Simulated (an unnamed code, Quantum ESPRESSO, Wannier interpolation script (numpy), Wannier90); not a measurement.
## HfCo: anomalous Hall and Nernst conductivities from Wannier functions

Wanted: a Wannier model of HfCo with spin–orbit coupling, checked against the run, and its Hall response.

Calculated with the unnamed code; PBE, plane waves, spinors with spin–orbit coupling; Wannier interpolation.

Most raw output is cut from this account.

### Step 1. Set-up

Symmetry: Pm-3m, No. 221, cubic system. Conventional cell: a = 3.164 Å, b = 3.164 Å, c = 3.164 Å, α = 90.00°, β = 90.00°, γ = 90.00°. Hf has 8 Co at 2.74 Å nearest. Co has 8 Hf at 2.74 Å nearest. Farther neighbours are not listed.

The cell is taken from the Crystallography Open Database. 

### Step 2. SCF on spinors

Without spin–orbit coupling the anomalous Hall conductivity of a collinear magnet vanishes, so the run uses two-component states. It also sets the energy scale for the windows of the Wannier step. With the coupling on, the direction of the moments lowers the symmetry and decides which components may be finite. A path through the zone is solved too, as a test for the model.

Starting order: parallel moments, majority spin along (0.00, 0.00, 1.00).

input.yaml reads:

```yaml
crystal:
  lattice:
    - [3.164, 0.0, 0.0]
    - [0.0, 3.164, 0.0]
    - [0.0, 0.0, 3.164]
  atoms:
    - { symbol: Hf, position: [0.5, 0.5, 0.5] }
    - { symbol: Co, position: [0.0, 0.0, 0.0], spin: 2.0, spin_axis: [0.0, 0.0, 1.0] }
kpoints:
  mp_grid: { grid: [7, 7, 7] }
  band_path:
    path:
      - [0.0, 0.0, 0.0]
      - [0.0, 0.5, 0.0]
      - [0.5, 0.5, 0.0]
      - [0.0, 0.0, 0.0]
      - [0.5, 0.5, 0.5]
      - [0.0, 0.5, 0.0]
    npoints: 15
scf:
  occupations: { method: fermi_dirac, width: 0.05 }
  n_extra_bands: 25
  max_iter: 120
hamiltonian:
  xc: pbe
  pseudopotentials: { kind: nc_fr }
magnetization:
  noncollinear: true
  spin_orbit: true
basis:
  ecutwfc: 1040.0
output:
  write_bands: true
  eigenvalues: true
checkpoint:
  write: ck
```

Launch:

```sh
> dft run input.yaml --threads 2 --pin off --max-ram 6144MiB --backend cpu --events-out ev --progress --plain --runs-dir out
```

It took 66 s on 2 threads of Arm Neoverse V2, shared host; peak memory 0.68 GiB; 2.2 min of CPU time.

Numbers from this step:

```
Fermi energy  : 17.14 eV
magnetization : 0.7862 μB
```

Spin moment about the atom, smooth weight 0.5 Å wide by atom:

```csv
atom,x (μB),y (μB),z (μB),size
Hf1,0.000,0.000,-0.048,0.048
Co2,0.000,0.000,0.860,0.860
```

The run ends ferromagnetic, in the typed pattern.

The cutoff lies under the one recommended for these potentials, to save time; total energies need not be converged at it.

### Step 3. The Wannier set

The dense sums are done on a tight-binding model made from this coarse mesh. The frozen window covers the Fermi energy, where the model has to be best; the outer window reaches high to give the trial orbitals states to project on.

Trial orbitals: Hf 6s, Hf 6p, Hf 5d, Co 4s, Co 4p and Co 3d (36 spinor functions). The windows are counted from the Fermi energy of the run before: outer to 39.5 eV above it, frozen to 3.0 eV.

input.yaml, the sections that differ from step 2:

```yaml
kpoints:
  mp_grid: { grid: [7, 7, 7] }
checkpoint:
  read: ck
  post_process_only: true
output:
  wannier:
    kmesh: [4, 4, 4]
    projections:
      - { species: Hf, l: s, shell: 6 }
      - { species: Hf, l: p, shell: 6 }
      - { species: Hf, l: d, shell: 5 }
      - { species: Co, l: s, shell: 4 }
      - { species: Co, l: p, shell: 4 }
      - { species: Co, l: d, shell: 3 }
    seedname: w
    disentanglement:
      window: [8.71, 56.59]
      frozen_window: [8.71, 20.14]
      conv_tol: 1.0e-07
      mix: 0.5
    minimise: true
    conv_tol: 1.0e-05
    max_iter: 1500
    write_tb: true
    ahc: { kmesh: [16, 16, 16], sigma_tolerance_s_per_cm: 10.0 }
# crystal, scf, hamiltonian, magnetization, basis: as in step 2
```

Run time: 5.3 min. Hardware: 2 threads; peak memory 1 GiB.

Read from the output:

```yaml
gauge_invariant_spread: 29.01 Å²
total_spread: 35.36 Å²
line_searches_of_the_spread: 34
subspace_iterations: 95
mean_miss_of_frozen_states_between_mesh_points: 0.009067 eV
```

w.ahc.toml

```text
mesh = [16, 16, 16]
sigma_tolerance_s_per_cm = 10.0
# the errors of sigma are of its sum over the zone: they say nothing of the Wannier model that is summed
dis_n_iter = 95
dis_converged = true
minimise_n_iter = 34
minimise_converged = true
minimise_end = "settled"
b_vectors_match_mmn = true
fermi_source = "both-meshes"

[[fermi]]
fermi_ev = 17.1416
sigma_source = "wannier-interpolation"
sigma_s_per_cm = [-1.8827, 0.0366, 500.0664]

[fermi.scan]
fermi_ev = 17.1416
bz_sum = "stratified"
sigma_s_per_cm = [-1.8827, 0.0366, 500.0664]
sigma_error_s_per_cm = [2.3877, 2.3169, 3.9728]
stratified_sigma_s_per_cm = [-1.8827, 0.0366, 500.0664]
stratified_standard_error_s_per_cm = [2.3877, 2.3169, 3.9728]
near_crossing_error_s_per_cm = 9.7778
filled_states_min_max = [11, 16]
cells_refined = 1615

[fermi.scan.terms_ang2]
omega_bar = [0.0000, -0.0000, -0.0001]
d_a = [-0.0007, 0.0007, 0.0108]
d_d = [0.0031, -0.0007, -0.6614]
```

The run warns that some states missed the solver's threshold; the test on the path below shows whether that reached the model.

### Step 4. Berry-phase sums

The Berry curvature peaks sharply where spin–orbit coupling splits states near the Fermi energy, so the sum is repeated on finer meshes, and a temperature smooths the occupation step.

A script picks the subspace from the projections, lowers the spread by a short descent, and takes spin and orbital operators from the orthonormalised projections. Pairs of states closer than 0.02 eV are damped in the spin and orbital sums (the key broadening serves the optics alone). Meshes are rounded to multiples of the Wannier mesh, and the results are averaged over the point group, which imposes its zeros and equalities. The tops of the windows are set anew from the energies on the Wannier mesh. The key l_leaves_out drops the listed p shells from the orbital operator. Vectors are given as (σ_yz, σ_zx, σ_xy). The axis is that of the majority spin, which the programs print as a positive magnetization (up less down electrons); the magnetic moment of electrons points against their spin, so papers that count along it give the other sign.

berry.in reads:

```
seed = w
model = projections
fermi_energy = 17.14191
temperature = 200
threads = 2
electrons = 13
moments = 0.000 -0.000 -0.048  0.000 -0.000 0.860
meshes = 16 16 16  36 36 36  56 56 56
reduce_mesh = true
outer_window = 8.71 55.46
frozen_window = 8.71 20.14
subspace_iterations = 15
spread_steps = 150
start = atomic
l_leaves_out = 2 5  # p shells of the metals
broadening = 0.1
plane = -0.0 -0.5 -0.5  0 1 0  0 0 1
plane_points = 61
node_window = 0.2
node_mesh = 14
tight_binding_limit = true
bands_file = bands.tsv
path = 0 0 0  0 0.5 0  0.5 0.5 0  0 0 0  0.5 0.5 0.5  0 0.5 0
check_window = 1.5
```

Launch:

```sh
> python berry.py berry.in
```

Run time: 56 s. Hardware: 2 threads; peak memory 0.34 GiB; 94 s of CPU time.

Counting electrons on the dense mesh moves the Fermi energy by -42 meV from the typed one; the mesh and smearing of the self-consistent run and the miss of the model all enter. All sums of the script use the moved value.

The model follows the run's bands within 1.5 eV of the Fermi energy to 17 meV r.m.s. and 99 meV at worst, inside the 50 and 400 meV that were set as limits.

Wannier model against the run's bands. Electronic bands along the path, in eV, zero at the Fermi level of the self-consistent run; # counts the bands kept:

```csv
point,#10,#11,#12,#13,#14,#15,#16,#17
Γ,-1.34,-1.29,-1.25,0.66,0.66,1.30,1.30,5.11
0.47 of the way,-1.35,-1.33,-1.14,0.20,0.57,0.66,1.27,2.74
X,-1.34,-1.32,-0.95,-0.90,-0.81,-0.65,0.26,1.29
0.47 of the way,-1.63,-1.62,-1.37,-1.16,0.04,0.64,0.69,1.46
M,-1.07,-0.16,0.10,0.14,0.20,0.93,0.97,1.38
0.47 of the way,-1.80,-1.48,-1.27,0.09,0.66,0.77,1.11,1.16
Γ,-1.34,-1.29,-1.25,0.66,0.66,1.30,1.30,5.11
0.47 of the way,-1.92,-1.84,-1.83,0.63,0.63,1.18,1.19,1.96
R,-2.05,-1.96,-1.90,-1.59,-1.58,-0.13,-0.13,4.54
0.47 of the way,-1.79,-1.70,-1.62,-1.23,-0.07,0.02,0.63,2.23
X,-1.34,-1.32,-0.95,-0.90,-0.81,-0.65,0.26,1.29
```

The same for DFT:

```csv
point,#10,#11,#12,#13,#14,#15,#16,#17
Γ,-1.34,-1.29,-1.25,0.66,0.66,1.30,1.30,5.04
X,-1.34,-1.32,-0.95,-0.90,-0.81,-0.65,0.26,1.29
M,-1.07,-0.16,0.10,0.14,0.19,0.93,0.97,1.38
Γ,-1.34,-1.29,-1.25,0.66,0.66,1.30,1.30,5.04
R,-2.05,-1.96,-1.90,-1.59,-1.58,-0.13,-0.13,4.50
X,-1.34,-1.32,-0.95,-0.90,-0.81,-0.65,0.26,1.29
```

On the meshes from coarse to fine the Hall conductivity along the spin axis at 200 K reads 588, 479 and 360 S/cm. The last step changes it by about 33 %, so the sum is not converged.

On the meshes from coarse to fine the spin Hall component z:xy at 200 K reads 587, 455 and 482 (hbar/e) S/cm. The last step changes it by about 6 %.

T = 200 K, mesh [56, 56, 56]. Anomalous Hall conductivity, xy against shift of the Fermi energy, zero at the neutral filling:

```csv
shift of the Fermi energy (eV),"anomalous Hall conductivity, xy (S/cm)"
-1.50,-42.6
-1.35,-555
-1.20,-1362
-1.05,-744
-0.95,-509
-0.80,-423
-0.65,-303
-0.50,-322
-0.35,-298
-0.20,-212
-0.05,124
0.00,360
0.05,341
0.20,80.6
0.35,486
0.50,342
0.65,336
0.80,445
0.95,482
1.05,226
1.20,-1120
1.35,-184
1.50,-121
```

T = 200 K, mesh [56, 56, 56]. The spin Hall conductivity, z:xy by shift of the Fermi energy, zero at the neutral filling:

```csv
shift of the Fermi energy (eV),"spin Hall conductivity, z:xy ((hbar/e) S/cm)"
-1.50,137
-1.40,316
-1.35,257
-1.25,414
-1.20,538
-1.10,508
-1.00,336
-0.95,287
-0.85,246
-0.75,256
-0.70,261
-0.60,261
-0.55,245
-0.45,235
-0.35,237
-0.30,240
-0.20,267
-0.10,340
-0.05,382
0.00,482
0.05,470
0.10,398
0.20,368
0.30,371
0.35,414
0.45,369
0.55,278
0.60,224
0.70,19.9
0.75,-103
0.85,-348
0.95,-506
1.00,-557
1.10,-696
1.20,-651
1.25,-565
1.35,-501
1.40,-459
1.50,-488
```

Sign(Ω) log10(1 + |Ω|/Å²), Ω along z of the filled states over k along [0.0, 1.0, 0.0] and k along [0.0, 0.0, 1.0].

Ten even steps from '_' (-0.67) to '@' (0.28), each cell a mean:
```
..==##@@##############%%++========++%%##############@@##==..
--**##############******++========++******##############**--
@@################****================****################@@
##################****==__--****--__==****##################
******########************++++++++************########******
********####************************************####********
**************************########**************************
******++++************################************++++******
%%%%**++--==**################################**==--++**%%%%
######**==::####################################::==**######
######****########################################****######
######****########################################****######
######**==::####################################::==**######
%%%%**++--==**################################**==--++**%%%%
******++++************################************++++******
**************************########**************************
********####************************************####********
******########************++++++++************########******
##################****==__--****--__==****##################
@@################****================****################@@
--**##############******++========++******##############**--
..==##@@##############%%++========++%%##############@@##==..
```
Columns: k along [0.0, 1.0, 0.0] from -0.5 to 0.5; rows upwards: k along [0.0, 0.0, 1.0] from -0.5 to 0.5.

Touching points found near the Fermi energy:

```csv
k1,k2,k3,lower band of the model,E - EF (eV),Chern number (0: line or unresolved)
-0.4892,-0.4892,-0.5,15,-0.086,0
0.4892,0.4892,0.5,15,-0.086,0
0.3111,0.3111,0.3015,13,0.028,0
-0.1336,0.0135,0.5,14,-0.03,0
0.0135,-0.1336,0.5,14,-0.03,0
-0.5,0,-0.1341,14,-0.031,0
0,-0.5,-0.1341,14,-0.031,0
0.4517,0.1492,0,14,0.1,0
0.1492,0.4518,0,14,0.099,0
-0.142,-0.4613,0,14,0.043,0
-0.4613,-0.142,0,14,0.043,0
-0.5,-0.3786,0.1697,14,0.044,0
-0.3786,0.5,0.1697,14,0.044,0
0.2734,0.2377,0.5,14,0.068,0
0.2377,0.2734,-0.5,14,0.068,0
0.5,0.1759,0.3684,14,0.046,0
0.1759,0.5,0.3684,14,0.046,0
0.1097,0.1007,-0.5,14,0.1,0
0,-0.5,0.1341,14,-0.031,0
-0.5,0,0.1341,14,-0.031,0
0.0482,0.1312,0.5,14,0.017,0
0.1312,0.0482,0.5,14,0.017,0
0.4917,-0.4139,0,12,-0.012,0
-0.4139,0.4917,0,12,-0.012,0
-0.4892,0.4892,0.5,15,-0.086,0
0.4892,-0.4892,0.5,15,-0.086,0
0.4997,-0.0742,-0.5,12,-0.011,0
-0.0742,0.4997,-0.5,12,-0.011,0
0.1546,-0.4961,-0.5,14,-0.037,0
-0.4961,0.1546,-0.5,14,-0.037,0
0.0738,0.4991,0.5,12,-0.009,0
0.4991,0.0738,-0.5,12,-0.009,0
0.2426,-0.2676,0.5,14,0.069,0
-0.2676,0.2426,0.5,14,0.069,0
0.5,0.1759,-0.3684,14,0.046,0
0.1759,0.5,-0.3684,14,0.046,0
0.4971,-0.1572,-0.5,14,-0.06,0
-0.1572,0.4971,-0.5,14,-0.06,0
-0.1759,0.5,-0.3684,14,0.046,0
0.5,-0.1759,-0.3684,14,0.046,0
```

### Step 5. A second gauge

The Hall conductivity doesn't hang on the choice of functions if both span the same states, so a second set is a check.

berry.in reads:

```
seed = w
model = tb_file
fermi_energy = 17.14191
temperature = 200
threads = 2
electrons = 13
moments = 0.000 -0.000 -0.048  0.000 -0.000 0.860
meshes = 16 16 16  36 36 36
all_quantities = false
reduce_mesh = true
bands_file = bands.tsv
path = 0 0 0  0 0.5 0  0.5 0.5 0  0 0 0  0.5 0.5 0.5  0 0.5 0
check_window = 1.5
```

Launch:

```sh
> python berry.py berry.in
```

It took 6.8 s on 2 threads; peak memory 0.28 GiB.

Read from the output:

```
miss along the path near the Fermi energy, r.m.s. : 0.01830 eV
total spread                                      : 35.36 Å²
```

On the same mesh the Hall value goes from 479 to 226 S/cm, a change of 53 %, on a mesh that isn't converged, so noise and choice aren't told apart. The Nernst value goes from -3.3 to 0.16 A/(m K).

### Step 6. Another try

One choice of the model is changed to see whether the results hang on it: a higher frozen window.

berry.in reads:

```
seed = w
model = projections
fermi_energy = 17.14191
temperature = 200
threads = 2
electrons = 13
moments = 0.000 -0.000 -0.048  0.000 -0.000 0.860
meshes = 16 16 16  36 36 36
reduce_mesh = true
outer_window = 8.71 55.46
subspace_iterations = 15
spread_steps = 150
start = atomic
l_leaves_out = 2 5  # p shells of the metals
broadening = 0.1
frozen_window = 8.71 23.14
bands_file = bands.tsv
path = 0 0 0  0 0.5 0  0.5 0.5 0  0 0 0  0.5 0.5 0.5  0 0.5 0
check_window = 1.5
```

Launch:

```sh
> python berry.py berry.in
```

Run time: 17 s. Hardware: 2 threads; peak memory 0.33 GiB; 29 s of CPU time.

Numbers from this step:

| Property | Result |
| --- | --- |
| gauge-invariant spread | 29.87 Å² |
| miss along the path near the Fermi energy, r.m.s. | 0.01788 eV |
| miss along the path near the Fermi energy, largest | 0.08313 eV |
| total spread | 48.32 Å² |

On the same mesh the Hall value goes from 479 to 525 S/cm, a change of 9.6 %, on a mesh that isn't converged, so noise and choice aren't told apart. The Nernst value goes from -3.3 to -1.9 A/(m K).

### Step 7. A variant

One choice of the model is changed to see whether the results hang on it: neither subspace iterations nor spread descent (projections alone).

berry.in: that of step 6 with these lines changed.

```diff
@@ -10,4 +10,3 @@
 outer_window = 8.71 55.46
-subspace_iterations = 15
-spread_steps = 150
+frozen_window = 8.71 20.14
 start = atomic
@@ -15,3 +14,4 @@
 broadening = 0.1
-frozen_window = 8.71 23.14
+spread_steps = 0
+subspace_iterations = 0
 bands_file = bands.tsv
```

Launch:

```sh
> python berry.py berry.in
```

Wall time 13 s (2 threads); peak memory 0.32 GiB.

Numbers from this step:

```
gauge-invariant spread                             : 32.90 Å²
miss along the path near the Fermi energy, r.m.s.  : 0.04049 eV
miss along the path near the Fermi energy, largest : 0.2417 eV
total spread                                       : 59.25 Å²
```

On the same mesh the Hall value goes from 479 to 599 S/cm, a change of 25 %, on a mesh that isn't converged, so noise and choice aren't told apart. The Nernst value goes from -3.3 to 2.2 A/(m K).

### Step 8. What came out

| Item | Value |
| --- | --- |
| state | ferromagnetic |
| anomalous Hall conductivity at 200 K (yz, zx, xy) | 0, 0, 360 S/cm |
| anomalous Nernst conductivity at 200 K | 0, 0, -0.98 A/(m K), in doubt |
| spin Hall conductivity z:xy (spin:current,field) at 200 K | 482 (hbar/e) S/cm |
| Wannier functions | 36, miss along the path 17 meV r.m.s. near the Fermi energy |

What this shows: At 200 K the intrinsic Hall conductivity along the spin axis is 360 S/cm (in doubt, see below). The spin Hall conductivity z:xy is 482 (hbar/e) S/cm, a sizeable value. Two sets of Wannier functions give Hall values 53 % apart on the same mesh. In doubt: the Hall value (not converged in the mesh) and the Nernst value (not converged in the mesh). A shift of the Fermi energy by ±0.1 eV moves the largest component between -77.9 and 360 S/cm, so doping, disorder or another functional can change it much. The curvature on the map reaches about 114 Å². The program's own scan, at 0 K and at its own Fermi energy (+42 meV from the script's), gives (-2, 0, 500) S/cm (its stated error, up to 4.0, counts the sum alone), 797 S/cm from the script's 0 K value on the finest mesh. The script's fixed mesh converges poorly at 0 K, and the two use different Wannier functions. In the results only the spin Hall component with the spin along the moments is given; where spin–orbit splittings are small, it also hangs on the damping of close pairs (0.02 eV here). Only the intrinsic part is computed; wherever there are carriers, scattering adds side-jump and skew parts of either sign. The typed magnetic state was kept; it was not shown to be the lowest, and a real sample may order otherwise.

[Logs and program files are shortened in this print: banners, set-up blocks, solver, clock and traceback lines can be left out without a mark of their own.]

[Logs are printed without paths, hosts, clocks, repeated set-up lines and the standing remarks that a program may print on its own settings, such as how far it seeks lower states.]

[Hosts, paths, dates, database ids (printed as entryN), source tags and the programs' standing remarks are cut or masked in the printed files.]

[Where a cell is said to come from a database of computed structures, the database is the Materials Project.]

[Lattice constants of own cells that a recipe calls measured were typed without a cited source.]

[This study's Quantum ESPRESSO runs used version 7.5.]
